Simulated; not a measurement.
**Zr2Fe (I4/mcm) as a reference phase**

A reference phase for chemical potentials: Zr2Fe (I4/mcm).

Program: an electronic-structure code. Level of theory: plane-wave PAW DFT, r2SCAN; relaxation of a reference phase for chemical potentials; PAW set soft_1. Results are calculated unless marked as measured.

**1. The starting structure**

Symmetry: I4/mcm, No. 140, tetragonal system. The conventional cell has a = 6.222 Å, b = 6.222 Å, c = 5.749 Å, α = 90.00°, β = 90.00°, γ = 90.00°. Nearest to Zr lie 4 Fe at 2.70 Å. Fe has 8 Zr at 2.70 Å and 2 Fe at 2.87 Å nearest. Farther neighbours are not listed.

**2. Reference phase**

Lattice and positions are set free, within the symmetry that the program keeps.

Input file r2scan/input.yaml:

```yaml
crystal:
  lattice:
    - [-3.1110297, 3.1110297, 2.8745817]
    - [3.1110297, -3.1110297, 2.8745817]
    - [3.1110297, 3.1110297, -2.8745817]
  atoms:
    - { symbol: Zr, position: [0.68084947, 0.18084947, 0.86169894] }
    - { symbol: Zr, position: [0.81915053, 0.68084947, 0.5] }
    - { symbol: Zr, position: [0.18084947, 0.31915053, 0.5] }
    - { symbol: Zr, position: [0.31915053, 0.81915053, 0.13830106] }
    - { symbol: Fe, position: [0.25, 0.25, 0.0] }
    - { symbol: Fe, position: [0.75, 0.75, 0.0] }
basis:
  ecutwfc: 500
  xc_grid: 2
hamiltonian:
  xc: r2scan
  pseudopotentials: { kind: paw, paw: { folder: soft_1 } }
kpoints:
  mp_grid: { grid: [9, 9, 9] }
scf:
  occupations: { method: fermi_dirac, width: 0.05 }
  max_iter: 150
output:
  forces: true
  stress: true
relax:
  f_tol: 0.01
  max_steps: 60
  cell: {}
checkpoint:
  write: "../r2scan.run"
  compress: false
  write_wavefunctions: false
  write_every: 100000
```

On the command line:

```sh
$ dft run input.yaml --threads 4 --pin off --max-ram 6594MiB --backend cpu --events-out ev --progress --plain --runs-dir out
```

Numbers of over 12 decimals in the logs are rounded to 6 here.

Log:

```text
[... repeated set-up lines and file paths are left out, and long positions are rounded to six places ...]
Engine: dft, aarch64-unknown-linux-gnu
Pseudopotentials: kind: paw
Pseudopotential: Zr, paw, valence charge 12, recommended cutoff 500 eV (meta_gga), soft_1/Zr.paw
Pseudopotential: Fe, paw, valence charge 16, recommended cutoff 500 eV (meta_gga), soft_1/Fe.paw
Functional definition: r2SCAN
  parameter k0 = 0.174
  parameter k1 = 0.065
  parameter a1 = 4.9479
  exchange = r2scan_x(k0 = k0, k1 = k1, a1 = a1)
  correlation = r2scan_c
Crystal: 6 atoms, lattice volume = 111.287 Å³
Basis set: ecut = 500 eV, 2863 PW (Γ), exchange–correlation on 80×80×80 points (8 copies of the dense FFT grid, shifted against one another)
Bands: 48, of which v1, the nominal top of the filled ones, is band 40 counted from 1 (39 counted from 0)
Symmetry: 16 space group operations
Space group: I4/mcm (ITA 140), of the structure as read, at distance tolerance 4.8e-5 Å
k-points: 75 of 729
Non-local potential: Zr, projectors of the file, l = 0: 3, l = 1: 2, l = 2: 2, l = 3: 1
Non-local potential: Fe, projectors of the file, l = 0: 3, l = 1: 2, l = 2: 3, l = 3: 1
PAW form: soft (Blöchl's): semilocal exchange-correlation on the pseudo side does not see the compensation charge
PAW frozen core: Zr, regenerated for the run's functional (the file was generated under x = pbe(κ = 0.804, μ = 0.219515), c = pbe(β = 0.066725))
PAW frozen core: Fe, regenerated for the run's functional (the file was generated under x = pbe(κ = 0.804, μ = 0.219515), c = pbe(β = 0.066725))
PAW one-centre angular grid: Zr, 590 points (default); XC on 160 Gauss nodes
PAW one-centre angular grid: Fe, 590 points (default); XC on 160 Gauss nodes
Initial density: superposition of atomic densities (chi_scale 0.1, normalization cell, long waves kept (reshape's long-wave potential 0.00 eV rms))
Initial wavefunctions: pseudopotential atomic-orbital guess
Functional: x = r2scan, c = r2scan; τ floored in thin density (d = 2e-4 eV/Å³)
SCF iter   1: F=—  HF=-25752.471526 eV  |F-HF|=—  |Δ(HF+E_count)|=         —  Δρ=1.01e-1  dr2=8.38e0  dr2_τ=1.07e-1  ethr=3.10e-3  ⟨swp⟩=5.4  Hψ=12406  notcnv=0
preconditioner: auto → Kerker (q_TF=auto, 2.582 Å⁻¹)  [metal: Δε(μ)=0.008 eV  Ē_g=3.278 eV  σ=0.050 eV  W_gap=0.04  n_scr=34 (ndim 8)  ℏωp=19.9 eV  f_vac=0.000  D(μ)=5.76/eV (n_scr^D=54)]
SCF iter   2: F=—  HF=-25756.229870 eV  |F-HF|=—  |Δ(HF+E_count)|=    3.76e0  Δρ=2.25e-1  dr2=6.82e1  dr2_τ=7.51e-1  ethr=3.10e-3  ⟨swp⟩=3.3  Hψ=9261  notcnv=0  defer=7  recentre
SCF iter   3: F=—  HF=-25751.977539 eV  |F-HF|=—  |Δ(HF+E_count)|=    4.25e0  Δρ=4.01e-2  dr2=1.56e0  dr2_τ=1.99e-2  ethr=3.10e-3  ⟨swp⟩=3.0  Hψ=8284  notcnv=0  defer=11
SCF iter   4: F=—  HF=-25751.851923 eV  |F-HF|=—  |Δ(HF+E_count)|=   1.26e-1  Δρ=2.38e-2  dr2=6.71e-1  dr2_τ=2.43e-2  ethr=1.95e-3  ⟨swp⟩=2.1  Hψ=4706  notcnv=0  defer=17
SCF iter   5: F=—  HF=-25751.780371 eV  |F-HF|=—  |Δ(HF+E_count)|=   7.16e-2  Δρ=1.65e-2  dr2=3.80e-1  dr2_τ=7.51e-3  ethr=8.38e-4  ⟨swp⟩=3.4  Hψ=6870  notcnv=0  defer=17
SCF iter   6: F=—  HF=-25751.770597 eV  |F-HF|=—  |Δ(HF+E_count)|=   9.77e-3  Δρ=4.19e-3  dr2=3.42e-2  dr2_τ=7.82e-4  ethr=4.75e-4  ⟨swp⟩=2.2  Hψ=4675  notcnv=0  defer=16
SCF iter   7: F=—  HF=-25751.771439 eV  |F-HF|=—  |Δ(HF+E_count)|=   8.41e-4  Δρ=5.78e-3  dr2=4.92e-2  dr2_τ=5.45e-4  ethr=4.28e-5  ⟨swp⟩=1.9  Hψ=3869  notcnv=0  defer=15
SCF iter   8: F=—  HF=-25751.768954 eV  |F-HF|=—  |Δ(HF+E_count)|=   2.49e-3  Δρ=7.70e-4  dr2=8.93e-4  dr2_τ=1.13e-5  ethr=4.28e-5  ⟨swp⟩=1.5  Hψ=3658  notcnv=0  defer=15
SCF iter   9: F=—  HF=-25751.768937 eV  |F-HF|=—  |Δ(HF+E_count)|=   1.63e-5  Δρ=1.11e-4  dr2=1.13e-5  dr2_τ=4.34e-7  ethr=1.12e-6  ⟨swp⟩=1.4  Hψ=3741  notcnv=0  defer=14
SCF iter  10: F=—  HF=-25751.768946 eV  |F-HF|=—  |Δ(HF+E_count)|=   8.28e-6  Δρ=4.22e-5  dr2=1.87e-6  dr2_τ=4.51e-8  ethr=1.41e-8  ⟨swp⟩=2.0  Hψ=4788  notcnv=0  defer=14
SCF iter  11: F=-25751.768946 eV  HF=-25751.768946 eV  |F-HF|=9.08e-9  |Δ(HF+E_count)|=   1.01e-7  Δρ=5.68e-6  dr2=3.95e-8  dr2_τ=1.40e-9  ethr=1.25e-10  ⟨swp⟩=3.1  Hψ=14617  notcnv=0
SCF 1 converged in 11 iterations: F = -25751.768946 eV  dr2 = 3.95e-8
  greatest PAW one-centre occupation: 1.005 electrons in one spin orbital (limit 2), on the Zr atom at site 3 (counted from 0), in its partial waves of l = 0
relax step   1: F+E_penalty+E_count = -25751.76894581 eV  Δ(F+E_penalty+E_count) = +0.000e0 eV  max|allowed force component| = 6.917e-3 eV/Å  Δτ_max = 0.0000 Å  P = +0.147 GPa  Ω = 111.287 Å³  (11 SCF iters, dr2 threshold 1.00e-7 eV, accepted)
[... the SCF cycles and remarks between the steps are left out from here to the last step ...]
relax step   2: F+E_penalty+E_count = -25751.76638835 eV  Δ(F+E_penalty+E_count) = +2.557e-3 eV  max|allowed force component| = 6.503e-2 eV/Å  Δτ_max = 0.0104 Å  P = -0.296 GPa  Ω = 111.788 Å³  energy of the carried Pulay correction = -3.313e-4 eV  (10 SCF iters, dr2 threshold 1.10e-7 eV, rejected (line search))
relax step   3: F+E_penalty+E_count = -25751.76898558 eV  Δ(F+E_penalty+E_count) = -3.976e-5 eV  max|allowed force component| = 2.172e-3 eV/Å  Δτ_max = 0.0013 Å  P = +0.023 GPa  Ω = 111.405 Å³  energy of the carried Pulay correction = -7.877e-5 eV  (13 SCF iters, accepted)
Initial wavefunctions: pseudopotential atomic-orbital guess (no wavefunctions were taken with the density)
iter 1 solved again at ethr=8.93e-7 eV; its pass at ethr=3.10e-3 eV (dr2=7.14e-4 eV) is discarded
SCF iter   1: F=—  HF=-25751.769064 eV  |F-HF|=—  |Δ(HF+E_count)|=         —  Δρ=4.38e-6  dr2=3.92e-9  dr2_τ=1.50e-8  ethr=8.93e-7  ⟨swp⟩=3.0  Hψ=20385  notcnv=0
eigensolver tolerance schedule: the retry pair's looser diagonalisation over-reported the residual by 182287.82 of it (diagonalisation noise at an unbounded share of the residual, at the tolerance the schedule requests for it); [...]
SCF iter   2: F=—  HF=-25751.769064 eV  |F-HF|=—  |Δ(HF+E_count)|=   3.47e-7  Δρ=2.51e-6  dr2=4.08e-9  dr2_τ=1.07e-9  ethr=4.90e-12  ⟨swp⟩=3.6  Hψ=9988  notcnv=0
SCF iter   3: F=—  HF=-25751.769064 eV  |F-HF|=—  |Δ(HF+E_count)|=   2.75e-9  Δρ=5.13e-6  dr2=3.31e-8  dr2_τ=6.48e-10  ethr=4.90e-12  ⟨swp⟩=2.0  Hψ=4799  notcnv=0  recentre
SCF iter   4: F=—  HF=-25751.769064 eV  |F-HF|=—  |Δ(HF+E_count)|=   1.69e-9  Δρ=1.40e-6  dr2=2.16e-9  dr2_τ=8.25e-11  ethr=4.90e-12  ⟨swp⟩=2.0  Hψ=6147  notcnv=0
SCF iter   5: F=—  HF=-25751.769064 eV  |F-HF|=—  |Δ(HF+E_count)|=  4.00e-11  Δρ=3.25e-7  dr2=1.17e-10  dr2_τ=5.12e-12  ethr=2.69e-12  ⟨swp⟩=2.0  Hψ=3892  notcnv=0
SCF iter   6: F=-25751.769064 eV  HF=-25751.769064 eV  |F-HF|=1.46e-11  |Δ(HF+E_count)|=  2.91e-11  Δρ=6.39e-8  dr2=3.97e-12  dr2_τ=3.88e-13  ethr=1.00e-12  ⟨swp⟩=4.0  Hψ=11088  notcnv=0
SCF 4 converged in 6 iterations: F = -25751.769064 eV  dr2 = 3.97e-12
relax step   4: F+E_penalty+E_count = -25751.76906394 eV  Δ(F+E_penalty+E_count) = -7.836e-5 eV  max|allowed force component| = 2.175e-3 eV/Å  Δτ_max = 0.0000 Å  P = +0.023 GPa  Ω = 111.405 Å³  stress off target by 3.34e-2 GPa  SCF on the basis re-selected at this cell (its energy is not comparable with the rows above)  (6 SCF iters)
basis re-selected at this cell: Δ(F+E_penalty+E_count) = -7.836e-5 eV, ΔP = +0.000 GPa vs the last step (what re-selecting the basis moved, of the pressure what is left beyond the Pulay correction that the steps carried, after the strain that the cell walked [...]
SCF converged after 6 iterations
Free energy (F): -25751.769064 eV
Harris-Foulkes:  -25751.769064 eV  (|F-HF|=1.46e-11)
Internal energy: -25751.731031 eV  (E = F + TS)
E sigma→0 (E₀):  -25751.750047 eV
Entropy (-TS):   -0.038033 eV (-6.339 meV/atom)
Fermi energy:    15.200529 eV
--- Per-component energies (eV) ---
  E_band       = -912.511076
  E_kinetic    = 1935.821547
  E_local      = -8160.931357  (includes V_loc(G=0)·N_el)
  E_nonlocal   = 880.717178
  E_hartree    = 3284.182847
  E_xc         = -807.371326
  E_vxc        = -1124.606227  (∫ρ·V_xc dr)
  E_paw        = -14714.417062  (= ΣΔE_a)
  E_vpaw       = -1083.131083  (= ΣTr[D̂ρ^β])
  E_aug_tail   = -0.002297  (compensation charges beyond the density's cutoff)
  E_vtau       = 71.255289  (kinetic-family band-sum trace: ∫τ·v_τ [+ j·A + Jᵃ·Aᵃ] dr)
  E_ewald      = -8168.492645
  E_core_change = -1.237915  (= ΣΔE_core)
  E_smearing   = -0.038033  (= −TS)
  E_closure    = 0.000000  (closes the sum)
  Σ components = -25751.769064   (vs F -25751.769064, Δ=0.00e0)
--- Forces (eV/Å), atoms counted from 1 ---
  atom   1  Zr    -0.00217483    -0.00217483     0.00000000
  atom   2  Zr    -0.00217483     0.00217483    -0.00000000
  atom   3  Zr     0.00217483    -0.00217483    -0.00000000
  atom   4  Zr     0.00217483     0.00217483     0.00000000
  atom   5  Fe     0.00000000    -0.00000000     0.00000000
  atom   6  Fe     0.00000000     0.00000000     0.00000000
  max |Σ_I F_I| component: 1.13e-16 eV/Å
--- Stress (GPa, compression-positive) ---
        0.033427       0.000000       0.000000
        0.000000       0.033427      -0.000000
        0.000000       0.000000       0.002073
  P = ⅓ Tr σ = 0.0230 GPa (0.230 kbar)
--- Relaxed structure (3 steps of the walk, 2 accepted, 1 SCFs on fresh bases) ---
  F+E_penalty+E_count = -25751.76906394 eV   max|allowed force component| = 2.175e-3 eV/Å   (the final SCF, on the basis selected at the relaxed cell)
  cell:  # Å, volume = 111.4055 Å³
    - [-3.112906, 3.112906, 2.874184]
    - [3.112906, -3.112906, 2.874184]
    - [3.112906, 3.112906, -2.874184]
  atoms:
    - { symbol: Zr, position: [0.681002, 0.181002, 0.862004] }
    - { symbol: Zr, position: [0.818998, 0.681002, 0.500000] }
    - { symbol: Zr, position: [0.181002, 0.318998, 0.5] }
    - { symbol: Zr, position: [0.318998, 0.818998, 0.137996] }
    - { symbol: Fe, position: [0.25, 0.25, 0] }
    - { symbol: Fe, position: [0.750000, 0.750000, 0] }
```

Elapsed: 43 s, on 4 threads of Arm Neoverse V2, shared host; peak memory 0.79 GiB.

This run has no spin polarisation, although Fe can carry a moment.

Little changed from the start: no atom moved by 0.005 Å and no cell edge by 0.1 %.

Numbers from this step:

- energy per atom on the program's zero: -4291.9583 eV

**3. What came out**

```yaml
formation_energy_from_zr_hcp_and_fe_bcc: 0.039 eV/atom
volume_per_atom_start_and_end: 18.55 and 18.57 Å³
cell_vectors_at_the_end_lengths: 5.257, 5.257, 5.257 Å
```

The energy per atom is on the program's own zero and has a meaning only in differences between runs alike.

[Logs are printed without paths, hosts, clocks, repeated set-up lines and the standing remarks that a program may print on its own settings, such as how far it seeks lower states.]

[Elemental Th, Pa, Ac and Ra were run at their measured lattice, without relaxation.]

[Hosts, paths, dates, database ids (printed as entryN), source tags and the programs' standing remarks are cut or masked in the printed files.]
